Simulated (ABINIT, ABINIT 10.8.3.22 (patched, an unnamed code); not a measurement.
# How the form of the self-energy moves the gap of Ca2H6Os (Fm-3m)

Wanted: the gap of Ca2H6Os (Fm-3m) under several approximations, with cost.

Program: ABINIT 10.8.3.22 (patched build). Level of theory: PBEsol and many-body steps on it, plane waves. Results are calculated unless marked as measured.

Report form: the programs' logs are mostly left out.

### Step 1. The structure

Symmetry: Fm-3m, No. 225, cubic system. Conventional cell: a = 7.230 Å, b = 7.230 Å, c = 7.230 Å, α = 90.00°, β = 90.00°, γ = 90.00°. Nearest to Ca lie 12 H at 2.56 Å. H has 1 Os at 1.71 Å and 4 H at 2.42 Å and 4 Ca at 2.56 Å nearest. Nearest to Os lie 6 H at 1.71 Å. Farther neighbours are not listed.

The cell and positions are those that the Materials Project relaxed with its own functionals (PBE, PBE+U or r2SCAN), kept fixed. Spin-orbit coupling is left out unless a step names it.

### Step 2. Empty states on the mesh, 2×2×2 mesh, 190 bands

This step: ABINIT 10.8.3.22 (patched build); DFT, PBEsol, plane waves, norm-conserving pseudopotentials.

The sums over transitions need many empty states on a uniform mesh; this step solves for them.

File run.abi:

```
acell 3*1.0 Angstrom
rprim 
  -0.000000000000 3.614821300000 3.614821300000
  3.614821300000 -0.000000000000 3.614821300000
  3.614821300000 3.614821300000 -0.000000000000
ntypat 3
znucl 20 1 76
natom 9
typat 1 1 2 2 2 2 2 2 3
xred 
  0.250000000000 0.250000000000 0.250000000000
  0.750000000000 0.750000000000 0.750000000000
  0.762819760000 0.237180240000 0.237180240000
  0.237180240000 0.762819760000 0.762819760000
  0.237180240000 0.762819760000 0.237180240000
  0.762819760000 0.237180240000 0.762819760000
  0.237180240000 0.237180240000 0.762819760000
  0.762819760000 0.762819760000 0.237180240000
  0.000000000000 0.000000000000 0.000000000000
pp_dirpath "pseudos"
pseudos "Ca.upf, H.upf, Os.upf"
ecut 33
ngkpt 2 2 2
nshiftk 1
shiftk 0 0 0
kptopt 1
chksymbreak 0
iscf -2
irdden 1
istwfk *1
nband 190
nbdbuf 16
tolwfr 1e-09
nstep 60
prtvol 0
indata_prefix "in"
outdata_prefix "out"
tmpdata_prefix "tmp"
```

On the command line:

```sh
$ abinit run.abi > log
```

Wall time 2 min (1 MPI rank of Arm Neoverse V2, shared host); peak memory 0.13 GiB.

This step gave:

| Property | Result |
| --- | --- |
| gap | 2.604 eV |
| k of the valence top | 0.5, 0.5, 0 |
| k of the conduction bottom | 0.5, 0.5, 0 |
| least direct gap | 2.604 eV |
| k points computed | 3 |
| lowest point of the top converged band, above the valence top | 69.6299 eV |

On this mesh the gap is 2.604 eV.

The density comes from a self-consistent run that is not shown.

### Step 3. Screening, 2×2×2 mesh, 83 bands, screening to 114.3 eV

The RPA dielectric matrix is built and inverted for each q.

This step: RPA screening on PBEsol, plane waves, norm-conserving pseudopotentials.

Changes to run.abi since step 2:

```diff
@@ -27,10 +27,11 @@
 chksymbreak 0
-iscf -2
-irdden 1
 istwfk *1
-nband 190
-nbdbuf 16
-tolwfr 1e-09
-nstep 60
-prtvol 0
+occopt 1
+irdwfk 1
+optdriver 3
+nband 83
+ecuteps 4.2
+inclvkb 2
+awtr 1
+symchi 1
 indata_prefix "in"
```

On the command line:

```sh
$ abinit run.abi > log
```

The job ended after 27 s (1 MPI rank; peak memory 0.39 GiB).

Numbers from this step:

| Item | Value |
| --- | --- |
| ε∞ with local fields, on this mesh, along the program's q direction | 4.729 |
| the same without local fields | 5.723 |
| plasma frequency | 24.76 eV |
| plane waves in the screening matrix | 259 |

Local fields lower ε∞ by 17 %. On a Γ-centred mesh this coarse the value itself is usually too large, while a short band sum pulls it down.

### Step 4. G0W0, Godby-Needs plasmon pole

The self-energy is evaluated for the states that the input lists, and the levels follow from it, in one-shot runs by the linearised quasiparticle equation.

This step: G0W0 on PBEsol, plane waves, norm-conserving pseudopotentials.

Changes to run.abi since step 3:

```diff
@@ -30,8 +30,17 @@
 irdwfk 1
-optdriver 3
+optdriver 4
 nband 83
+gwcalctyp 0
+ecutsigx 33
+symsigma 1
+nkptgw 2
+kptgw 
+  0.5000000000 0.5000000000 0.0000000000
+  0.0000000000 0.0000000000 0.0000000000
+bdgw 
+  20 23
+  19 23
 ecuteps 4.2
-inclvkb 2
-awtr 1
-symchi 1
+irdscr 1
+ppmodel 1
 indata_prefix "in"
```

On the command line:

```sh
$ abinit run.abi > log
```

The job ended after 11 s (1 MPI rank; peak memory 0.32 GiB).

Numbers from this step:

```
G0W0 gap on the points computed              : 3.834 eV
starting gap on the mesh                     : 2.604 eV
k of the valence top                         : 0.5, 0.5, 0
k of the conduction bottom                   : 0.5, 0.5, 0
Z at the valence top                         : 0.799
Z at the conduction bottom                   : 0.829
least direct G0W0 gap on the computed points : 3.834 eV
```

The gap on the mesh goes from 2.60 eV to 3.83 eV, a correction of +1.23 eV.

### Step 5. G0W0, von der Linden-Horsch plasmon pole

Changes to run.abi since step 4:

```diff
@@ -44,3 +44,3 @@
 irdscr 1
-ppmodel 1
+ppmodel 3
 indata_prefix "in"
```

On the command line:

```sh
$ abinit run.abi > log
```

Run time: 6.6 s. Hardware: 1 MPI rank; peak memory 0.31 GiB.

This step gave:

| Quantity | Value |
| --- | --- |
| G0W0 gap on the points computed | 3.898 eV |
| starting gap on the mesh | 2.604 eV |
| k of the valence top | 0.5, 0.5, 0 |
| k of the conduction bottom | 0.5, 0.5, 0 |
| Z at the valence top | 0.86 |
| Z at the conduction bottom | 0.879 |
| least direct G0W0 gap on the computed points | 3.898 eV |

Against G0W0 in ABINIT (2×2×2 mesh, 83 bands, screening to 114.3 eV, Godby-Needs plasmon pole), the gap moves by +0.064 eV.

### Step 6. G0W0, Engel-Farid plasmon pole

Changes to run.abi since step 5:

```diff
@@ -44,3 +44,3 @@
 irdscr 1
-ppmodel 3
+ppmodel 4
 indata_prefix "in"
```

On the command line:

```sh
$ abinit run.abi > log
```

Wall time 6.6 s (1 MPI rank); peak memory 0.31 GiB.

This step gave:

* G0W0 gap on the points computed: 3.874 eV
* starting gap on the mesh: 2.604 eV
* k of the valence top: 0.5, 0.5, 0
* k of the conduction bottom: 0.5, 0.5, 0
* least direct G0W0 gap on the computed points: 3.874 eV

Against G0W0 in ABINIT (2×2×2 mesh, 83 bands, screening to 114.3 eV, Godby-Needs plasmon pole), the gap moves by +0.040 eV.

### Step 7. One-shot COHSEX

This step: one-shot COHSEX on PBEsol, plane waves, norm-conserving pseudopotentials.

Changes to run.abi since step 6:

```diff
@@ -32,3 +32,3 @@
 nband 83
-gwcalctyp 0
+gwcalctyp 7
 ecutsigx 33
@@ -44,3 +44,2 @@
 irdscr 1
-ppmodel 4
 indata_prefix "in"
```

On the command line:

```sh
$ abinit run.abi > log
```

The job ended after 4.1 s (1 MPI rank; peak memory 0.29 GiB).

Numbers from this step:

- quasiparticle gap on the points computed: 4.52 eV
- starting gap on the mesh: 2.604 eV
- k of the valence top: 0.5, 0.5, 0
- k of the conduction bottom: 0.5, 0.5, 0
- least direct quasiparticle gap on the computed points: 4.52 eV

Against G0W0 in ABINIT (2×2×2 mesh, 83 bands, screening to 114.3 eV, Godby-Needs plasmon pole), the gap moves by +0.686 eV.

### Step 8. One-shot Hartree-Fock

This step: one-shot Hartree-Fock on PBEsol, plane waves, norm-conserving pseudopotentials.

Changes to run.abi since step 7:

```diff
@@ -31,4 +31,4 @@
 optdriver 4
-nband 83
-gwcalctyp 7
+nband 25
+gwcalctyp 5
 ecutsigx 33
@@ -42,4 +42,4 @@
   19 23
-ecuteps 4.2
-irdscr 1
+ixc_sigma 40
+fftgw 31
 indata_prefix "in"
```

On the command line:

```sh
$ abinit run.abi > log
```

It took 3.5 s on 1 MPI rank; peak memory 0.26 GiB.

This step gave:

```
quasiparticle gap on the points computed              : 10.28 eV
starting gap on the mesh                              : 2.604 eV
k of the valence top                                  : 0.5, 0.5, 0
k of the conduction bottom                            : 0.5, 0.5, 0
least direct quasiparticle gap on the computed points : 10.28 eV
```

Against G0W0 in ABINIT (2×2×2 mesh, 83 bands, screening to 114.3 eV, Godby-Needs plasmon pole), the gap moves by +6.442 eV.

### Step 9. Screening, 2×2×2 mesh, 83 bands, screening to 114.3 eV

This step: RPA screening on PBEsol, plane waves, norm-conserving pseudopotentials.

Changes to run.abi since step 8:

```diff
@@ -30,16 +30,14 @@
 irdwfk 1
-optdriver 4
-nband 25
-gwcalctyp 5
-ecutsigx 33
-symsigma 1
-nkptgw 2
-kptgw 
-  0.5000000000 0.5000000000 0.0000000000
-  0.0000000000 0.0000000000 0.0000000000
-bdgw 
-  20 23
-  19 23
-ixc_sigma 40
-fftgw 31
+optdriver 3
+nband 83
+ecuteps 4.2
+inclvkb 2
+awtr 1
+symchi 1
+gwcalctyp 2
+nfreqre 16
+freqremax 40 eV
+nfreqim 8
+spmeth 1
+nomegasf 120
 indata_prefix "in"
```

On the command line:

```sh
$ abinit run.abi > log
```

Wall time 33 s (1 MPI rank); peak memory 0.54 GiB.

This step gave:

```
ε∞ with local fields, on this mesh, along the program's q direction : 4.758
the same without local fields                                       : 5.766
plasma frequency                                                    : 24.76 eV
plane waves in the screening matrix                                 : 259
```

### Step 10. G0W0, contour deformation

This step: G0W0 on PBEsol, plane waves, norm-conserving pseudopotentials.

Changes to run.abi since step 9:

```diff
@@ -30,14 +30,16 @@
 irdwfk 1
-optdriver 3
+optdriver 4
 nband 83
+gwcalctyp 2
+ecutsigx 33
+symsigma 1
+nkptgw 2
+kptgw 
+  0.5000000000 0.5000000000 0.0000000000
+  0.0000000000 0.0000000000 0.0000000000
+bdgw 
+  20 23
+  19 23
 ecuteps 4.2
-inclvkb 2
-awtr 1
-symchi 1
-gwcalctyp 2
-nfreqre 16
-freqremax 40 eV
-nfreqim 8
-spmeth 1
-nomegasf 120
+irdscr 1
 indata_prefix "in"
```

On the command line:

```sh
$ abinit run.abi > log
```

Run time: 9.2 s. Hardware: 1 MPI rank; peak memory 0.39 GiB.

Numbers from this step:

```yaml
g0w0_gap_on_the_points_computed: 3.796 eV
starting_gap_on_the_mesh: 2.604 eV
k_of_the_valence_top: 0.5, 0.5, 0
k_of_the_conduction_bottom: 0.5, 0.5, 0
least_direct_g0w0_gap_on_the_computed_points: 3.796 eV
```

Against G0W0 in ABINIT (2×2×2 mesh, 83 bands, screening to 114.3 eV, Godby-Needs plasmon pole), the gap moves by −0.038 eV.

### Step 11. Side by side

Times are wall times on 1 MPI rank of Arm Neoverse V2, shared host, good to a factor of about two. A run's time includes the screening step that it read.

| run | mesh | bands | screening cutoff (eV) | DFT gap (eV) | gap on the mesh (eV) | direct (eV) | ε∞ used | time |
| --- | --- | --- | --- | --- | --- | --- | --- | --- |
| G0W0, Godby-Needs plasmon pole | 2×2×2 | 83 | 114.3 | 2.604 | 3.834 | 3.834 | 4.73 | 38 s |
| G0W0, von der Linden-Horsch plasmon pole | 2×2×2 | 83 | 114.3 | 2.604 | 3.898 | 3.898 | 4.73 | 34 s |
| G0W0, Engel-Farid plasmon pole | 2×2×2 | 83 | 114.3 | 2.604 | 3.874 | 3.874 | 4.73 | 34 s |
| one-shot COHSEX | 2×2×2 | 83 | 114.3 | 2.604 | 4.520 | 4.520 | 4.73 | 32 s |
| one-shot Hartree-Fock | 2×2×2 | - | - | 2.604 | 10.276 | 10.276 | - | 3.5 s |
| G0W0, contour deformation | 2×2×2 | 83 | 114.3 | 2.604 | 3.796 | 3.796 | 4.76 | 42 s |

### Step 12. What came out

```
G0W0, Godby-Needs plasmon pole           : 3.834 eV
G0W0, von der Linden-Horsch plasmon pole : 3.898 eV
G0W0, Engel-Farid plasmon pole           : 3.874 eV
one-shot COHSEX                          : 4.520 eV
one-shot Hartree-Fock                    : 10.276 eV
G0W0, contour deformation                : 3.796 eV
known limits                             : not at the basis limit; no spin polarisation; d states lean on the start; no spin-orbit coupling; coarse k mesh
```

What this shows: G0W0, von der Linden-Horsch plasmon pole: +0.064 eV against G0W0, Godby-Needs plasmon pole. G0W0, Engel-Farid plasmon pole: +0.040 eV against G0W0, Godby-Needs plasmon pole. One-shot COHSEX: +0.686 eV against G0W0, Godby-Needs plasmon pole. One-shot Hartree-Fock: +6.442 eV against G0W0, Godby-Needs plasmon pole. G0W0, contour deformation: −0.038 eV against G0W0, Godby-Needs plasmon pole. Bare exchange alone opens the gap to 10.28 eV; against G0W0, correlation takes back 6.44 eV. Static COHSEX lies above G0W0: it lacks the factor Z and overstates the Coulomb hole of the filled states. Bands and cutoff are finite, so the gap is not at the basis limit. The miss can reach some tenths of an eV and take either sign; the mesh is an error of its own. In the G0W0 runs levels were corrected at 2 k points alone, so a gap called «on the mesh» is the least over those, and an edge elsewhere would be missed. The 2×2×2 mesh is coarse for this cell, which bears on the long-range parts of exchange and screening. The runs have no spin polarisation. For a closed low-spin shell that is the natural state; where a d or f shell is open it is a constraint, and the gap is then not the crystal's own. With d states at the gap, one-shot GW leans hard on its start. The many-body steps are scalar-relativistic: spin-orbit coupling is not in them.

[Paths, hosts, dates, memory and timing lines, banners, echoed tables and standing remarks are left out of the program output.]

[Logs are printed without paths, hosts, clocks, repeated set-up lines and the standing remarks that a program may print on its own settings, such as how far it seeks lower states.]

[Runs of the session that timed out or met a known fault of the program may be left out.]

[Hosts, paths, dates, database ids (printed as entryN), source tags and the programs' standing remarks are cut or masked in the printed files.]

[G0W0 gaps are taken among the corrected bands and points alone; a level outside them can change the order at an edge.]

[Where the unnamed code stands beside ABINIT at settings called matched, ABINIT's density can come from a denser mesh and the files from another edition; pairs whose starting gaps differed by over 0.03 eV were left out, so agreement reads better than it is.]
